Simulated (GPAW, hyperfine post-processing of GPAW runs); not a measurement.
# Cu(OH)2: isotropic lines and sites in a paramagnetic 1H spectrum

Calculated values: DFT, revPBE+U, plane-wave PAW, GPAW setups, collinear spin, scalar-relativistic (GPAW), contact and point-dipole shifts scaled to 320 K with Θ = 0 K (a pure Curie law); spin-only moments, above the ordering temperature.

```cif
data_structure
_symmetry_space_group_name_H-M 'P 1'
_symmetry_Int_Tables_number 1
_cell_length_a 5.8318
_cell_length_b 5.8318
_cell_length_c 5.2440
_cell_angle_alpha 90.701
_cell_angle_beta 90.701
_cell_angle_gamma 150.627
_cell_volume 87.38
loop_
_atom_site_label
_atom_site_type_symbol
_atom_site_fract_x
_atom_site_fract_y
_atom_site_fract_z
_atom_site_occupancy
Cu1 Cu 0.22991 0.87180 0.78868 1
Cu2 Cu 0.87180 0.22991 0.28868 1
O3 O 0.83925 0.25396 0.70987 1
O4 O 0.25396 0.83925 0.20987 1
O5 O 0.60678 0.48835 0.77273 1
O6 O 0.48835 0.60678 0.27273 1
H7 H 0.93020 0.18419 0.77799 1
H8 H 0.18419 0.93020 0.27799 1
H9 H 0.57503 0.53802 0.93983 1
H10 H 0.53802 0.57503 0.43983 1
```

1H MAS at 9.4 T (400.2 MHz), 62.5 kHz, 320 K; contact and dipolar shift alone, no orbital or quadrupolar part; lines under 1.5 % of the strongest are left out. NMR lines, with heights relative to the strongest:

```
position (ppm)  intensity
        -487.6        5.0
        -331.5         31
        -249.1        1.8
        -175.3         52
         -92.9        7.2
         -19.1         20
          63.3        100
         137.0        8.9
         219.4         10
         293.2        1.6
```

**Question.** Which lines are isotropic ones rather than spinning sidebands, and which H atoms give them?

Sidebands are spaced by 156 ppm (the spinning rate over the resonance of 400.2 MHz). An isotropic line need not be the tallest: it is the area-weighted centre of its own family of sidebands, and the one that stays put when the rate is changed. Isotropic shifts: 63 ppm for atom 7 and the 1 atom equivalent to it (3 Cu through links of 103° (1) and 121° (2)), reduced anisotropy -168 ppm; -175 ppm for atom 9 and the 1 atom equivalent to it (2 Cu through links of 105° (2)), reduced anisotropy 354 ppm. The families' total areas stand as 1:1; where areas are equal the match rests on the calculation.

Measured cost: 2.7 min on 4 MPI ranks of Arm Neoverse V1, shared host (GPAW, SCF, revPBE+U, spin-polarised, CuH2O2, 10 atoms, k-mesh 7×7×4, cutoff 500 eV).

[Logs are printed without paths, hosts, clocks, repeated set-up lines and the standing remarks that a program may print on its own settings, such as how far it seeks lower states.]

[Hosts, paths, dates, database ids (printed as entryN), source tags and the programs' standing remarks are cut or masked in the printed files.]
